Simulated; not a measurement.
# TiAl2 after a short run at 900 K: spectral function in the small cell's zone, part 2 of 2

Aim: the bands of TiAl2 after a short run at 900 K unfolded onto the small cell's zone, to see what atomic motion does to them.

DFT, LDA, plane-wave PAW, default files, scalar-relativistic.

So far. Step 2 (Dynamics at 900 K): Mean square displacement at the end: Ti 0.025 Å², Al 0.031 Å².

### 3. Effective bands (continued)

Electrostatic potential energy in the bc plane at fractional x = 0.335, with atoms of Ti and Al within 0.2 Å of it. With pseudopotentials it is smooth inside the atoms' cores, unlike the true potential.

Ten even steps from '0' (-28 eV) to '9' (12 eV), each cell a mean:
```
9999841002799998400027
9999985213799999842137
8888888767899888886568
9865578999998766789889
9755657999998545579999
9856865799998657657999
9965775699999756656999
9986554689999875446899
8888777888878888778898
4468999997533589999986
1014899997300158999984
0001589998400026999985
2000389999620015899997
6211379999863125899998
8754688888887667888789
8988898755578988875557
6999998656657999975565
5799999757865899985686
4799999865765799997566
5799999986555799998755
7899877888777888778887
9998632468999987435789
9998510026999986100379
9999610003899996100048
```
Columns run along b (7.9 Å; values clipped at the 3rd and 97th percentile), rows up along c (9.0 Å). Atoms in or near the plane, at fractional coordinates: Ti at (0.32, 0.01), Ti at (0.82, 0.00), Ti at (0.58, 0.50), Ti at (0.09, 0.49), Al at (0.93, 0.26), Al at (0.46, 0.25), Al at (0.20, 0.75).

The spectra weight each projected shell by its atomic cross section (Dirac–Hartree–Slater) and angular factor, for unpolarised light with the analyser at 90° from the beam. Broadening, on top of any smearing of the DOS itself: a Gaussian of 0.2 eV and a Lorentzian of 0.1 eV plus 0.03 times the binding energy (full widths), Fermi edge at 300 K. Curves are cut 10 eV under the photon energy, above any shell that the free atom's threshold puts out of reach, or at the lower edge of the window: 11.2 eV at 21.2 eV, 11.7 eV at 60 eV, 11.7 eV at 1486.7 eV and 11.7 eV at 5950 eV. A star in tables and legends marks shells that hold the states left over by the projection (1.1 % of the filled ones), a stand-in for orbitals that the files don't project on. Dipole terms alone, which is rough above 3 keV; no background, satellites or final-state effects.

How the area divides among the shells (%):

| shell | 21.2 eV | 60 eV | 1486.7 eV | 5950 eV |
| --- | --- | --- | --- | --- |
| Al 3s | 4.4 | 5.3 | 54.8 | 70.5 |
| Al 3p | 3.1 | 9.1 | 12.7 | 4.0 |
| Ti 4s | 0.7 | 0.7 | 11.3 | 22.4 |
| Ti 3d | 91.6 | 84.8 | 20.5 | 2.7 |

Cross sections used, in Mb an electron:

| shell | 21.2 eV | 60 eV | 1486.7 eV | 5950 eV |
| --- | --- | --- | --- | --- |
| Al 3s | 0.15 | 0.11 | 3.5e-4 | 1.0e-5 |
| Al 3p | 0.070 | 0.084 | 4.0e-5 | 3.1e-7 |
| Ti 4s | 0.081 | 0.043 | 2.3e-4 | 1.0e-5 |
| Ti 3d | 2.5 | 1.2 | 9.2e-5 | 3.0e-7 |

At the Fermi level the DOS is 11.15 states/eV a cell, and on the broadened curves Ti 3d holds 72 % of the total there.

### 4. The host crystal

System of this step: TiAl2. It takes space group Cmmm (No. 65, orthorhombic). Conventional cell: a = 3.959 Å, b = 12.094 Å, c = 4.032 Å, α = 90.00°, β = 90.00°, γ = 90.00°. Nearest to Ti lie 10 Al at 2.68 to 2.92 Å. Al has 4 Ti at 2.70 Å and 8 Al at 2.83 to 2.91 Å nearest. Nearest to Al lie 6 Al at 2.67 to 2.93 Å and 6 Ti at 2.84 to 2.92 Å. Nearest to Al lie 4 Ti at 2.68 Å and 8 Al at 2.83 to 2.93 Å. Farther neighbours are not listed.

The perfect host is the reference for the supercell.

The input, input.yaml:

```yaml
crystal:
  lattice:
    - [1.97955, -6.0472, 0.0]
    - [1.97955, 6.0472, 0.0]
    - [0.0, 0.0, 4.0315]
  atoms:
    - { symbol: Ti, position: [0.351, 0.649, 0.0] }
    - { symbol: Ti, position: [0.649, 0.351, 0.0] }
    - { symbol: Al, position: [0.5, 0.5, 0.5] }
    - { symbol: Al, position: [0.176, 0.824, 0.5] }
    - { symbol: Al, position: [0.824, 0.176, 0.5] }
    - { symbol: Al, position: [0.0, 0.0, 0.0] }
kpoints:
  mp_grid: { grid: [10, 10, 10] }
  band_path:
    path:
      - [[0.0, 0.0, 0.0], [-0.5, 0.5, 0.0], [-0.276789, 0.723211, 0.0]]
      - [[0.276789, 0.276789, 0.0], [0.0, 0.0, 0.0], [0.0, 0.0, 0.5], [0.276789, 0.276789, 0.5]]
      - [[-0.276789, 0.723211, 0.5], [-0.5, 0.5, 0.5]]
    npoints: 11
scf:
  occupations: { method: fermi_dirac, width: 0.05 }
  n_extra_bands: 12
hamiltonian:
  xc: lda
  pseudopotentials: { kind: paw }
output:
  forces: true
  stress: true
  dos:
    projected: true
    de: 0.05
    e_range: [-30, 12]
    nscf_kmesh: { grid: [14, 14, 14] }
  fatbands: true
```

Run with:

```
$ dft run input.yaml --threads 2 --pin off --max-ram 6144MiB --backend cpu --events-out ev --progress --plain --runs-dir out
```

Wall time 43 s (2 threads of Arm Neoverse V1, shared host); peak memory 0.79 GiB.

This step gave:

| Item | Value |
| --- | --- |
| free energy | -6954.6285 eV |
| energy at zero smearing | -6954.6179 eV |
| smearing term TS | 0.02133 eV |
| Fermi energy | 9.834 eV |
| symmetry operations | 8 |
| pressure | -5.863 GPa |
| share of occupied states in no projected shell | 0.0102 of the occupied states in the window |
| DOS at the Fermi level | 2.567 states/eV/cell |

Electronic bands along the path, in eV, zero at the Fermi level; # counts the bands kept:

| point | #7 | #8 | #9 | #10 | #11 | #12 | #13 | #14 |
| --- | --- | --- | --- | --- | --- | --- | --- | --- |
| Γ | -1.61 | -0.70 | -0.63 | -0.52 | 0.47 | 0.73 | 0.87 | 0.98 |
| 0.45 of the way | -1.56 | -0.79 | -0.69 | -0.53 | 0.38 | 0.96 | 0.98 | 1.10 |
| Y | -1.72 | -1.21 | -0.68 | -0.55 | 0.29 | 1.09 | 1.29 | 1.38 |
| 0.45 of the way | -1.82 | -1.15 | -0.83 | -0.34 | 0.07 | 0.71 | 0.94 | 1.88 |
| C0 | -1.55 | -1.02 | -0.99 | -0.47 | 0.94 | 0.97 | 1.29 | 1.75 |
| jump to Σ0 | -1.55 | -1.02 | -0.99 | -0.47 | 0.94 | 0.97 | 1.29 | 1.75 |
| 0.55 of the way | -1.52 | -1.08 | -0.50 | -0.45 | 0.75 | 0.77 | 1.22 | 1.36 |
| Γ | -1.61 | -0.70 | -0.63 | -0.52 | 0.47 | 0.73 | 0.87 | 0.98 |
| 0.45 of the way | -1.39 | -0.97 | -0.62 | 0.15 | 0.29 | 0.36 | 0.38 | 1.60 |
| Z | -1.42 | -0.88 | -0.38 | 0.19 | 0.22 | 0.97 | 1.11 | 1.30 |
| 0.45 of the way | -2.50 | -2.33 | -2.03 | -0.32 | 0.69 | 1.02 | 1.34 | 1.48 |
| A0 | -2.60 | -1.89 | -1.19 | -0.68 | -0.58 | 1.16 | 1.18 | 1.23 |
| jump to E0 | -2.60 | -1.89 | -1.19 | -0.68 | -0.58 | 1.16 | 1.18 | 1.23 |
| 0.45 of the way | -1.50 | -1.06 | -0.74 | -0.73 | 0.06 | 1.11 | 1.18 | 1.27 |
| T | -1.88 | -0.88 | 0.04 | 0.36 | 0.74 | 1.17 | 1.29 | 1.64 |

Of the projections kept (Ti s, Ti d, Al s, Al p, not projected), the largest for each band there; the rest of the weight can lie on other orbitals:

| point | #7 | #8 | #9 | #10 | #11 | #12 | #13 | #14 |
| --- | --- | --- | --- | --- | --- | --- | --- | --- |
| Γ | Al p 0.71 | Al p 0.61 | Ti d 0.60 | Ti d 0.54 | Ti d 0.97 | Ti d 0.77 | Ti d 0.96 | Al p 0.51 |
| Y | Al p 0.65 | Al p 0.49 | Ti d 0.55 | Al p 0.62 | Ti d 0.95 | Ti d 0.98 | Ti d 0.78 | Al p 0.50 |
| C0 | Ti d 0.69 | Ti d 0.67 | Ti d 0.58 | Ti d 0.58 | Ti d 0.96 | Ti d 0.72 | Ti d 0.65 | Ti d 0.52 |
| Σ0 | Ti d 0.69 | Ti d 0.67 | Ti d 0.58 | Ti d 0.58 | Ti d 0.96 | Ti d 0.72 | Ti d 0.65 | Ti d 0.52 |
| Γ | Al p 0.71 | Al p 0.61 | Ti d 0.60 | Ti d 0.54 | Ti d 0.97 | Ti d 0.77 | Ti d 0.96 | Al p 0.51 |
| Z | Ti d 0.57 | Ti d 0.53 | Ti d 0.54 | Ti d 0.69 | Ti d 0.98 | Ti d 0.95 | Ti d 0.84 | Ti d 0.77 |

This run's widths, added to any smearing of the DOS itself: Gaussian 0.3 eV, Lorentzian 0.2 eV plus 0.03 an eV of depth. Intensity against binding energy, zero at the Fermi level; values in % of the maximum within 13 eV:

| binding energy (eV) | 21.2 eV | 100 eV | 1486.7 eV | 2150 eV | 8047.8 eV |
| --- | --- | --- | --- | --- | --- |
| -1 | 2.71 | 2.77 | 2.94 | 2.54 | 1.80 |
| 0 | 49.4 | 49.0 | 37.0 | 28.5 | 15.3 |
| 1 | 96.7 | 98.1 | 82.3 | 64.7 | 35.9 |
| 2 | 67.9 | 73.2 | 89.0 | 77.5 | 54.3 |
| 3 | 28.7 | 33.0 | 76.3 | 76.0 | 69.3 |
| 4 | 18.7 | 21.8 | 77.4 | 81.4 | 79.6 |
| 5 | 15.3 | 18.3 | 91.9 | 99.1 | 98.3 |
| 6 | 9.64 | 12.5 | 81.6 | 89.4 | 92.2 |
| 7 | 5.99 | 8.18 | 65.3 | 72.4 | 76.4 |
| 8 | 4.15 | 5.99 | 60.8 | 68.2 | 74.0 |
| 9 | 2.53 | 3.54 | 45.7 | 52.3 | 59.7 |
| 10 | 0.700 | 0.903 | 10.5 | 12.0 | 13.8 |
| 11 | 0.287 | 0.356 | 2.64 | 2.96 | 3.25 |

Maxima picked by a test of local sharpness, so broad peaks and shoulders can be missing; peaks within 0.45 eV of a curve's cut are left out. Valence peaks, by row:

| photon energy (eV) | binding energy (eV) | height (% of the maximum within 13 eV) | main shell | its share (%) |
| --- | --- | --- | --- | --- |
| 21.2 | 1.55 | 93.49 | Ti 3d | 96.41 |
| 21.2 | 1.05 | 97.24 | Ti 3d | 97.55 |
| 21.2 | 0.45 | 100 | Ti 3d | 98.1 |
| 100 | 1.55 | 97.17 | Ti 3d | 89.24 |
| 100 | 1.05 | 98.79 | Ti 3d | 92.38 |
| 100 | 0.45 | 100 | Ti 3d | 94.38 |
| 1487 | 7.6 | 64.77 | Al 3s | 75.82 |
| 1487 | 5.2 | 92.38 | Al 3s | 78.78 |
| 1487 | 4.75 | 92.3 | Al 3s | 78.3 |
| 1487 | 1.65 | 100 | Ti 3d | 41.98 |
| 1487 | 0.5 | 78.6 | Ti 3d | 59.02 |
| 2150 | 7.65 | 72.28 | Al 3s | 76.65 |
| 2150 | 5.25 | 100 | Al 3s | 82.08 |
| 2150 | 3 | 76.04 | Al 3s | 60.76 |
| 2150 | 1.7 | 84.26 | Al 3s | 40 |
| 2150 | 0.5 | 60.93 | Ti 3d | 46.04 |
| 8048 | 7.65 | 77.3 | Al 3s | 73.12 |
| 8048 | 5.3 | 100 | Al 3s | 83.47 |
| 8048 | 1.75 | 55.77 | Al 3s | 62.21 |
| 8048 | 0.55 | 32.93 | Al 3s | 58.22 |

Recipe: projected DOS times atomic cross section and asymmetry factor (linear light, 30° from the polarisation), occupied states only, Fermi edge at 20 K, a Lorentzian width of 0.2 eV growing by 0.03 eV per eV of binding energy, and a resolution of 0.3 eV. Curves are cut 10 eV under the photon energy, above any shell that the free atom's threshold puts out of reach, or at the lower edge of the window: 11.2 eV at 21.2 eV, 11.3 eV at 100 eV, 11.3 eV at 1486.7 eV, 11.3 eV at 2150 eV and 11.3 eV at 8047.8 eV. Matrix elements of the solid and inelastic losses aren't modelled, nor non-dipole terms, which matter above 3 keV.

Share of each shell in the spectrum's area (%), by photon energy:

| shell | 21.2 eV | 100 eV | 1486.7 eV | 2150 eV | 8047.8 eV |
| --- | --- | --- | --- | --- | --- |
| Ti 4s | 1.0 | 0.9 | 11.7 | 14.6 | 24.4 |
| Ti 3d | 90.1 | 80.2 | 17.9 | 10.8 | 1.2 |
| Al 3s | 6.2 | 7.2 | 58.2 | 65.4 | 71.9 |
| Al 3p | 2.6 | 11.6 | 11.5 | 8.5 | 2.2 |

Cross sections used, in Mb an electron:

| shell | 21.2 eV | 100 eV | 1486.7 eV | 2150 eV | 8047.8 eV |
| --- | --- | --- | --- | --- | --- |
| Ti 4s | 0.081 | 0.022 | 2.3e-4 | 1.0e-4 | 4.7e-6 |
| Ti 3d | 2.5 | 0.44 | 9.2e-5 | 2.2e-5 | 7.8e-8 |
| Al 3s | 0.15 | 0.053 | 3.5e-4 | 1.4e-4 | 4.3e-6 |
| Al 3p | 0.070 | 0.040 | 4.0e-5 | 1.2e-5 | 1.0e-7 |

At the Fermi level the DOS is 2.57 states/eV a cell, and on the broadened curves Ti 3d holds 74 % of the total there.

### 5. Outcome

- least gap of the main run, on its meshes and path: under 0.05 eV or none
- weight of the stored levels near the edges (6 eV each way at most) held by levels of under half a state: 44 %, in 26.3 levels a point
- strongest listed peak within 13 eV of the zero, at 1486.7 eV: 1.6 eV binding, led by Ti 3d
- strongest listed peak within 13 eV of the zero, at 21.2 eV: 0.8 eV binding, mostly Ti 3d
- Ti 3d centre of the filled part: -1.77 eV (3.2 states an atom)

**Reading.** In TiAl2 after a short run at 900 K, 22 % of the unfolded weight of the stored levels near the edges (6 eV each way at most) lies in levels of weight 0.8 or more, which follow one band of the small cell, and 44 % in levels under 0.5 (counting the strongest levels, 40 or so a point); close or degenerate levels can share a band's weight without a visible splitting, and the cell has no clear gap on its mesh. At 21.2 eV the valence spectrum has its highest listed peaks within 10.8 eV at 0.5 eV (Ti 3d), 0.8 eV (Ti 3d) and 1.6 eV (Ti 3d). At 1486.7 eV the valence spectrum has its highest listed peaks within 11.2 eV at 0.5 eV (Ti 3d), 0.9 eV (Ti 3d), 1.6 eV (mixed, Ti 3d leading), 4.7 eV (Al 3s) and 5.3 eV (Al 3s). The shell named is the one with most of the intensity, cross sections included, not always the one with most states there. In the main run, from 1486.7 eV towards hard X-rays the Al 3s share grows by 16 points, as its cross section falls more slowly with photon energy than those of the shells it gains on. Point labels of the unfolded spectra are those of the small cell's ideal zone; band tables of other cells use their own zones, and a strained cell shifts the points a little. One cell of 24 atoms and one direction of each star were sampled; over many such cells the split levels would merge into broadened bands.

[Logs are printed without paths, hosts, clocks, repeated set-up lines and the standing remarks that a program may print on its own settings, such as how far it seeks lower states.]

[Hosts, paths, dates, database ids (printed as entryN), source tags and the programs' standing remarks are cut or masked in the printed files.]

[Maps of the electrostatic potential energy from the program leave out the sawtooth potential of an applied field or a dipole correction, so their vacuum need not be flat; work functions include it.]
